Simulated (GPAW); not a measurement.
## How BN absorbs and reflects light

Aim: the dielectric function of BN, and the optical constants that follow from it. The cell comes from an older database entry, whose edges can differ from later determinations, mostly by under a per cent.

Calculated with GPAW 26.7.0; DFT, LDA, plane-wave PAW (GPAW data sets), scalar-relativistic, RPA, optical limit.

The database entry behind the starting cell differs from later determinations by our own check (about 0.3 % short, minor phase), so it need not match the best structure at ambient conditions.

**1. The starting structure**

It takes space group P6_3/mmc (No. 194, hexagonal). Conventional cell: a = 2.498 Å, b = 2.498 Å, c = 6.636 Å, α = 90.00°, β = 90.00°, γ = 120.00°. Nearest to N lie 3 B at 1.44 Å. B has 3 N at 1.44 Å nearest. Farther neighbours and most contacts between anions are not listed.

Structure file:

```cif
data_structure
_symmetry_space_group_name_H-M 'P 1'
_symmetry_Int_Tables_number 1
_cell_length_a 2.4982
_cell_length_b 2.4982
_cell_length_c 6.6357
_cell_angle_alpha 90.000
_cell_angle_beta 90.000
_cell_angle_gamma 120.000
_cell_volume 35.87
loop_
_atom_site_label
_atom_site_type_symbol
_atom_site_fract_x
_atom_site_fract_y
_atom_site_fract_z
_atom_site_occupancy
N1 N 0.66667 0.33333 0.25000 1
N2 N 0.33333 0.66667 0.75000 1
B3 B 0.66667 0.33333 0.75000 1
B4 B 0.33333 0.66667 0.25000 1
```

**2. Ground state**

The self-consistent density comes first; it also tells whether there is a gap, which decides the occupations and the need for a Drude term.

This step: DFT, LDA, plane-wave PAW (GPAW data sets), scalar-relativistic, ground state (GPAW 26.7.0).

File gs.py:

```python
from ase import Atoms
from ase.dft.bandgap import bandgap
from gpaw import GPAW, PW, FermiDirac

atoms = Atoms(['N', 'N', 'B', 'B'],
              cell=[[2.498240000000, 0.000000000000, 0.000000000000],
                    [-1.249120000000, 2.163539304800, 0.000000000000],
                    [0.000000000000, 0.000000000000, 6.635700000000]],
              scaled_positions=[[0.666666666700, 0.333333333300, 0.250000000000],
                                [0.333333333300, 0.666666666700, 0.750000000000],
                                [0.666666666700, 0.333333333300, 0.750000000000],
                                [0.333333333300, 0.666666666700, 0.250000000000]],
              pbc=[True, True, True])
atoms.calc = GPAW(mode=PW(500), xc='LDA', kpts={'size': (12, 12, 4), 'gamma': True},
                  occupations=FermiDirac(0.05), maxiter=150, txt='gs.txt')
print('energy (eV)', atoms.get_potential_energy())
print('Fermi level (eV)', atoms.calc.get_fermi_level())
print('valence electrons', atoms.calc.get_number_of_electrons())
print('gap (eV)', bandgap(atoms.calc, output=None)[0])
print('direct gap (eV)', bandgap(atoms.calc, direct=True, output=None)[0])
atoms.calc.write('gs.gpw')
```

The run is started by

```bash
OMP_NUM_THREADS=1 python gs.py
```

File nscf.py:

```python
from ase.dft.bandgap import bandgap
from gpaw import GPAW, FermiDirac

calc = GPAW('gs.gpw').fixed_density(kpts={'size': (15, 15, 5), 'gamma': True}, nbands=33, convergence={'bands': 27},
                                    occupations=FermiDirac(0.001), txt='nscf.txt')
print('gap (eV)', bandgap(calc, output=None)[0])
print('direct gap (eV)', bandgap(calc, direct=True, output=None)[0])
print('top band over the Fermi level (eV)', min(calc.get_eigenvalues(kpt=k)[26] for k in range(len(calc.get_ibz_k_points()))) - calc.get_fermi_level())
calc.write('full.gpw', mode='all')
```

File df.py:

```python
from gpaw.response.df import DielectricFunction

df = DielectricFunction('full.gpw', frequencies={'type': 'nonlinear', 'domega0': 0.03, 'omega2': 8},
                        ecut=50,
                        eta=0.15,
                        nbands=27,
                        txt='df.txt')
for direction in ['x', 'z']:
    df.get_dielectric_function(xc='RPA', direction=direction, filename=f'df_{direction}.csv')
```

**Question.** What will these runs give for the electronic dielectric constant ε∞, mean over x, y and z (RPA)?

At this level (LDA, RPA) BN has a mean ε∞ = 4.06 and n = 2.20 at 1550 nm (E ∥ x), and Im ε peaks at 5.7 eV (E ∥ x). On the mesh the gap is 4.08 eV and the least direct gap 4.50 eV, so on this mesh the band edges lie at different points. Local fields change the static value along x from 5.00 to 4.77 (-5 %).

| Quantity | Value |
| --- | --- |
| electronic dielectric constant ε∞, mean over x, y and z (by symmetry where fewer were run) (RPA) | 4.06 |
| main peak of Im epsilon, first axis | 5.75 eV |
| centre of weight of the strongest loss peak in the window, first axis | 7.96 eV |

The static values by axis are 4.77 (x), 2.65 (z). At 1064 nm the birefringence n(z) − n(x) is -0.573: the crystal is uniaxial negative at this level. Excitons and phonon-assisted transitions are missing; LDA gaps are as a rule too small, which pulls the onset down and ε∞ up. The sum runs over mesh points, so small or evenly spaced maxima can still be ripples of the mesh.

Run times and hardware (GPAW, LDA, BN, 4 atoms, cutoff 500 eV), all on 1 thread of Arm Neoverse V1, shared host:

| run | k-mesh | local-field cutoff | wall time |
| --- | --- | --- | --- |
| SCF | 12×12×4 | – | 16 s |
| states at fixed density | 15×15×5 | – | 57 s |
| dielectric function | 15×15×5 | 50 eV | 9.7 s |

Each time is that of one step. Some steps read the files of earlier runs, which need not all be listed here.

[Machine, clock and banner lines and Python warnings are left out of the logs.]

[Logs are printed without paths, hosts, clocks, repeated set-up lines and the standing remarks that a program may print on its own settings, such as how far it seeks lower states.]

[Hosts, paths, dates, database ids (printed as entryN), source tags and the programs' standing remarks are cut or masked in the printed files.]
